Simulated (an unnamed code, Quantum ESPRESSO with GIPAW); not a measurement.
# K2NaScF6: from the crystal structure to its NMR spectrum, part 2 of 2

Aim: the magnetic shielding tensor of every site in K2NaScF6 and the field gradients at its nuclei.

Quantum ESPRESSO with GIPAW; PBEsol.

So far. Step 2 (Ground state): It converged in 23 cycles to an estimated accuracy of 1e-11 Ry, on 4 irreducible k-points.

## (3) Shieldings

Level of this step: DFT, PBEsol, plane-wave PAW (pslibrary 1.0.0 recipes), scalar-relativistic, GIPAW shieldings (Quantum ESPRESSO with GIPAW).

The job finds the current that a weak uniform field induces (applied as a long wave, q_gipaw) and the field that this current makes at each nucleus. On atoms with p or d valence electrons much of the paramagnetic part arises close to the nucleus, where the PAW partial waves rebuild the true states. pawproj makes the reconstruction use the PAW data sets' own projectors.

nmr.in

```
&inputgipaw
  job = 'nmr'
  prefix = 'x'
  tmp_dir = './tmp/'
  restart_mode = 'from_scratch'
  verbosity = 'low'
  q_gipaw = 0.01
  spline_ps = .true.
  conv_threshold = 1.0d-11
  use_nmr_macroscopic_shape = .false.
  pawproj(1) = .true.
  pawproj(2) = .true.
  pawproj(3) = .true.
  pawproj(4) = .true.
/
```

On the command line:

```
$ mpirun -np 4 gipaw.x -in nmr.in > nmr.out
```

The program printed:

```text
[banner, memory and clock lines left out]
[a note of our patched build left out]

     Parallelizing q-star over 1 images

     IMPORTANT: XC functional enforced from input :
     Exchange-correlation= PBESOL
                           (   1   4  10   8   0   0   0)
     Any further DFT definition will be discarded
     Please, verify this is what you really want

     Check: negative core charge=   -0.000003
[...]
projs nearly linearly dependent: l=0  n1,n2= 1, 2  s=  0.99583929
[...]
alpha_pv=     92.3429 eV

     spline_ps is .false., expect some extrapolation errors

     q-space interpolation up to    90.00 Rydberg

     GIPAW job: nmr
     NMR macroscopic correction: no
[...]
Computing the magnetic susceptibility     isolve=0    ethr=  0.1000E-10
     Starting from scratch
     k-point #    1 of     4      pool #  1
[...]
End of magnetic susceptibility calculation

     f-sum rule (1st term):
           -71.2376         -0.0000          0.0000
            -0.0000        -71.2376          0.0000
             0.0000          0.0000        -71.2376

     f-sum rule (2nd term):
            -3.1099          0.0000          0.0000
             0.0000         -3.1099         -0.0000
             0.0000          0.0000         -3.1099

     f-sum rule (should be   -74.3428):
           -74.3476         -0.0000          0.0000
            -0.0000        -74.3476          0.0000
             0.0000          0.0000        -74.3476

[... susceptibilities left out ...]
     Contributions to the NMR chemical shifts: -------------------------------

     Macroscopic shape contribution in ppm:                    0.00
             0.0000          0.0000          0.0000
             0.0000          0.0000          0.0000
             0.0000          0.0000          0.0000

     Core contribution in ppm:

     Atom  1  Sc  pos: (  0.000000  0.000000  0.000000)  core sigma:        1336.06
     Atom  2  K   pos: (  1.060660  1.060660  1.060660)  core sigma:        1192.38
     Atom  3  K   pos: (  0.353553  0.353553  0.353553)  core sigma:        1192.38
     Atom  4  Na  pos: (  0.707107  0.707107  0.707107)  core sigma:         376.66
     Atom  5  F   pos: (  0.707107  0.707107  1.079811)  core sigma:         305.83
     Atom  6  F   pos: (  0.707107  0.707107  0.334402)  core sigma:         305.83
     Atom  7  F   pos: (  0.707107  1.079811  0.707107)  core sigma:         305.83
     Atom  8  F   pos: (  1.079811  0.707107  0.707107)  core sigma:         305.83
     Atom  9  F   pos: (  0.707107  0.334402  0.707107)  core sigma:         305.83
     Atom 10  F   pos: (  0.334402  0.707107  0.707107)  core sigma:         305.83

     Bare contribution in ppm:

     Atom  1  Sc  pos: (  0.000000  0.000000  0.000000)  bare sigma:           5.94
[...]
Atom  2  K   pos: (  1.060660  1.060660  1.060660)  bare sigma:         125.33
[...]
Atom  3  K   pos: (  0.353553  0.353553  0.353553)  bare sigma:         125.33
[...]
Atom  4  Na  pos: (  0.707107  0.707107  0.707107)  bare sigma:         125.69
[...]
Atom  5  F   pos: (  0.707107  0.707107  1.079811)  bare sigma:          70.32
[...]
Atom  6  F   pos: (  0.707107  0.707107  0.334402)  bare sigma:          70.32
[...]
Atom  7  F   pos: (  0.707107  1.079811  0.707107)  bare sigma:          70.32
[...]
Atom  8  F   pos: (  1.079811  0.707107  0.707107)  bare sigma:          70.32
[...]
Atom  9  F   pos: (  0.707107  0.334402  0.707107)  bare sigma:          70.32
[...]
Atom 10  F   pos: (  0.334402  0.707107  0.707107)  bare sigma:          70.32
[...]
Diamagnetic contribution in ppm:

     Atom  1  Sc  pos: (  0.000000  0.000000  0.000000)  dia sigma:          -9.50
[...]
Atom  2  K   pos: (  1.060660  1.060660  1.060660)  dia sigma:          -3.51
[...]
Atom  3  K   pos: (  0.353553  0.353553  0.353553)  dia sigma:          -3.51
[...]
Atom  4  Na  pos: (  0.707107  0.707107  0.707107)  dia sigma:         108.21
[...]
Atom  5  F   pos: (  0.707107  0.707107  1.079811)  dia sigma:          43.10
[...]
Atom  6  F   pos: (  0.707107  0.707107  0.334402)  dia sigma:          43.10
[...]
Atom  7  F   pos: (  0.707107  1.079811  0.707107)  dia sigma:          43.10
[...]
Atom  8  F   pos: (  1.079811  0.707107  0.707107)  dia sigma:          43.10
[...]
Atom  9  F   pos: (  0.707107  0.334402  0.707107)  dia sigma:          43.10
[...]
Atom 10  F   pos: (  0.334402  0.707107  0.707107)  dia sigma:          43.10
[...]
Paramagnetic contribution in ppm:

     Atom  1  Sc  pos: (  0.000000  0.000000  0.000000)  para sigma:        -195.34
[...]
Atom  2  K   pos: (  1.060660  1.060660  1.060660)  para sigma:        -191.95
[...]
Atom  3  K   pos: (  0.353553  0.353553  0.353553)  para sigma:        -191.95
[...]
Atom  4  Na  pos: (  0.707107  0.707107  0.707107)  para sigma:         591.68
[...]
Atom  5  F   pos: (  0.707107  0.707107  1.079811)  para sigma:          87.88
[...]
Atom  6  F   pos: (  0.707107  0.707107  0.334402)  para sigma:          87.88
[...]
Atom  7  F   pos: (  0.707107  1.079811  0.707107)  para sigma:          87.88
[...]
Atom  8  F   pos: (  1.079811  0.707107  0.707107)  para sigma:          87.88
[...]
Atom  9  F   pos: (  0.707107  0.334402  0.707107)  para sigma:          87.88
[...]
Atom 10  F   pos: (  0.334402  0.707107  0.707107)  para sigma:          87.88
[...]
Paramagnetic US occ-occ contribution in ppm:

     Atom  1  Sc  pos: (  0.000000  0.000000  0.000000)  para_oo sigma:          -7.59
[...]
Atom  2  K   pos: (  1.060660  1.060660  1.060660)  para_oo sigma:          -0.72
[...]
Atom  3  K   pos: (  0.353553  0.353553  0.353553)  para_oo sigma:          -0.72
[...]
Atom  4  Na  pos: (  0.707107  0.707107  0.707107)  para_oo sigma:          -2.89
[...]
Atom  5  F   pos: (  0.707107  0.707107  1.079811)  para_oo sigma:           2.29
[...]
Atom  6  F   pos: (  0.707107  0.707107  0.334402)  para_oo sigma:           2.29
[...]
Atom  7  F   pos: (  0.707107  1.079811  0.707107)  para_oo sigma:           2.29
[...]
Atom  8  F   pos: (  1.079811  0.707107  0.707107)  para_oo sigma:           2.29
[...]
Atom  9  F   pos: (  0.707107  0.334402  0.707107)  para_oo sigma:           2.29
[...]
Atom 10  F   pos: (  0.334402  0.707107  0.707107)  para_oo sigma:           2.29
[...]
Paramagnetic US L_R Q_R contribution in ppm:

     Atom  1  Sc  pos: (  0.000000  0.000000  0.000000)  para_lq sigma:        -391.45
[...]
Atom  2  K   pos: (  1.060660  1.060660  1.060660)  para_lq sigma:         103.98
[...]
Atom  3  K   pos: (  0.353553  0.353553  0.353553)  para_lq sigma:         103.98
[...]
Atom  4  Na  pos: (  0.707107  0.707107  0.707107)  para_lq sigma:        -661.88
[...]
Atom  5  F   pos: (  0.707107  0.707107  1.079811)  para_lq sigma:        -320.17
[...]
Atom  6  F   pos: (  0.707107  0.707107  0.334402)  para_lq sigma:        -320.17
[...]
Atom  7  F   pos: (  0.707107  1.079811  0.707107)  para_lq sigma:        -320.17
[...]
Atom  8  F   pos: (  1.079811  0.707107  0.707107)  para_lq sigma:        -320.17
[...]
Atom  9  F   pos: (  0.707107  0.334402  0.707107)  para_lq sigma:        -320.17
[...]
Atom 10  F   pos: (  0.334402  0.707107  0.707107)  para_lq sigma:        -320.17
[...]
Total NMR chemical shifts in ppm: ---------------------------------------
     (adopting the Simpson convention for anisotropy and asymmetry)-----------

     Atom  1  Sc  pos: (  0.000000  0.000000  0.000000)  Total sigma:         738.11
           738.1125          0.0000         -0.0000
            -0.0000        738.1125         -0.0000
            -0.0000         -0.0000        738.1125

     Sc      1    anisotropy:      0.00    eta:    0.0000
[...]
Atom  2  K   pos: (  1.060660  1.060660  1.060660)  Total sigma:        1225.52
          1225.5202          0.0000         -0.0000
            -0.0000       1225.5202         -0.0000
            -0.0000         -0.0000       1225.5202

     K       2    anisotropy:     -0.00    eta:    0.0000
[...]
Atom  3  K   pos: (  0.353553  0.353553  0.353553)  Total sigma:        1225.52
[... its tensor is left out ...]
     Atom  4  Na  pos: (  0.707107  0.707107  0.707107)  Total sigma:         537.47
           537.4706          0.0000          0.0000
             0.0000        537.4706          0.0000
             0.0000          0.0000        537.4706

     Na      4    anisotropy:      0.00    eta:    0.0000
[...]
Atom  5  F   pos: (  0.707107  0.707107  1.079811)  Total sigma:         189.25
           112.9211          0.0000          0.0000
            -0.0000        112.9211          0.0000
             0.0000         -0.0000        341.8934

     F       5    anisotropy:    228.97    eta:    0.0000
[...]
Atom  6  F   pos: (  0.707107  0.707107  0.334402)  Total sigma:         189.25
[... its tensor is left out ...]
     Atom  7  F   pos: (  0.707107  1.079811  0.707107)  Total sigma:         189.25
[... its tensor is left out ...]
     Atom  8  F   pos: (  1.079811  0.707107  0.707107)  Total sigma:         189.25
[... its tensor is left out ...]
     Atom  9  F   pos: (  0.707107  0.334402  0.707107)  Total sigma:         189.25
[... its tensor is left out ...]
     Atom 10  F   pos: (  0.334402  0.707107  0.707107)  Total sigma:         189.25
[... its tensor is left out ...]
```

The f-sum rule is met to 0.0048 of 74.3 (0.006 %). Converged shieldings require that this miss be small, but a small miss does not prove them.

From the symmetric part of each tensor, with principal values σ11 ≤ σ22 ≤ σ33: σ_iso is their mean, the span is σ33 − σ11 and the skew 3(σ_iso − σ22)/span. (gipaw.x prints an anisotropy in another convention.)

```csv
site,atom no.,atoms in cell,σ_iso (ppm),span (ppm),skew
Sc,1,1,738,0,-
K,2,2,1225.5,0.0,-
Na,4,1,537.5,0.0,-
F,5,6,189.2,229.0,1.00
```

The macroscopic shape term is switched off. For a spherical sample the valence susceptibility of this run would add about 7 ppm to every site, a rough estimate, since the susceptibility converges slowly and lacks part of the PAW terms. Differences within the crystal don't depend on it, but shieldings of different compounds can't be compared to better than a few ppm without it.

Sc, K and Na sit on cubic site symmetry, where the tensor must be isotropic. An axis of order three or more runs through F, so two principal values coincide and the skew is ±1. In this run the largest span is that of F (site symmetry 4mm), with principal values 112.9, 112.9 and 341.9 ppm.

How the isotropic values are made up (ppm). The core part is that of the free atom's core; bare is the current of the smooth valence states; the last two are what the PAW spheres add to the diamagnetic and the paramagnetic current:

```csv
site,core,bare,"reconstruction, dia","reconstruction, para"
Sc,1336.1,5.9,-9.5,-594.4
K,1192.4,125.3,-3.5,-88.7
Na,376.7,125.7,108.2,-73.1
F,305.8,70.3,43.1,-230.0
```

The quadrupolar nuclei (23Na, 45Sc and 39K) sit on sites where the field gradient vanishes by symmetry, so they have no quadrupolar coupling.

## (4) From shieldings to shifts

Spectra are read against a reference compound, and shifts rise as shieldings fall. A slope other than one corrects for the functional's tendency to overstate or understate differences of shielding.

Reference lines, from the same functional and files: 19F bound to cations with low empty d or f shells (Ca, Sc, Ti, La and kin; for O also their heavier kin), which semilocal functionals deshield too much: δ = (44.2 − σ) / 1.409, zero at CFCl3, fitted to 5 measured values, from CaF2, LaF3 and ScF3, with a scatter of 5.3 ppm r.m.s., on σ without the shape term; 23Na: δ = (539.3 − σ), zero at aqueous Na+, fitted to 4 measured values, from Na2Si2O5, NaCl, NaF and NaI, with a scatter of 2.1 ppm r.m.s., on σ without the shape term. Kinds of site that fitted badly were split off after the misses were seen, so the scatter is that of the points kept.

Covalently bonded atoms count as neighbours within 1.18 times the sum of their radii. Otherwise a cation's neighbours lie within 1.2 times its shortest bond (1.3 for large cations, each anion's radius taken off where they differ), and an anion's are the cations that count it.

```csv
site,atom no.,atoms in cell,surroundings,bonds (Å),δ_iso (ppm)
Sc,1,1,ScF6,2.003,-
K,2,2,KF12,2.997,-
Na,4,1,NaF6,2.233,1.8
F,5,6,bound to ScNaK4,2.00 to 3.00,-102.9
```

Simulated spectrum: 19F MAS at 40 kHz, 7.05 T (282.5 MHz), lines broadened by 2 ppm; rigid lattice, with dipolar and J couplings left out. Lines over 1.5 % of the strongest (ppm: area): 38.7: 0.04, -102.9: 1.00, -244.5: 0.04. Spinning sidebands lie 141.6 ppm apart.

Simulated spectrum, 23Na fast MAS, 14.1 T (158.9 MHz), lines broadened by 0.8 ppm; rigid lattice, with dipolar and J couplings and satellite transitions left out: a single narrow line at 1.9 ppm.

## (5) What came out

```
19F shift                         : -102.9 ppm
23Na shift                        : 1.8 ppm
45Sc shielding without shape term : 738 ppm
39K shielding without shape term  : 1225.5 ppm
```

19F has one site (bound to ScNaK4), with isotropic shift -102.9 ppm. 23Na has one site (NaF6), with isotropic shift 1.8 ppm. No sound run at another cutoff or mesh is at hand, so convergence rests on the f-sum rule and on experience with these files. Semilocal functionals place the empty 3d states of Sc too low, which is known to deshield neighbouring F too much. This build of gipaw.x prints that it is not audited and that its numbers are no references by themselves. It also reports spline_ps as false although the input sets it; why was not traced. The field gradients use PAW files made for PBE.

[Banner, clock, file and message-heading lines were taken out of the pw.x and gipaw.x logs.]

[Logs are printed without paths, hosts, clocks, repeated set-up lines and the standing remarks that a program may print on its own settings, such as how far it seeks lower states.]

[Hosts, paths, dates, database ids (printed as entryN), source tags and the programs' standing remarks are cut or masked in the printed files.]

[Where no reference line passes its bar on scatter, no shift is given, so a measured shift of this compound may stand uncompared.]

[This study's Quantum ESPRESSO runs used a patched development version (8.0dev).]
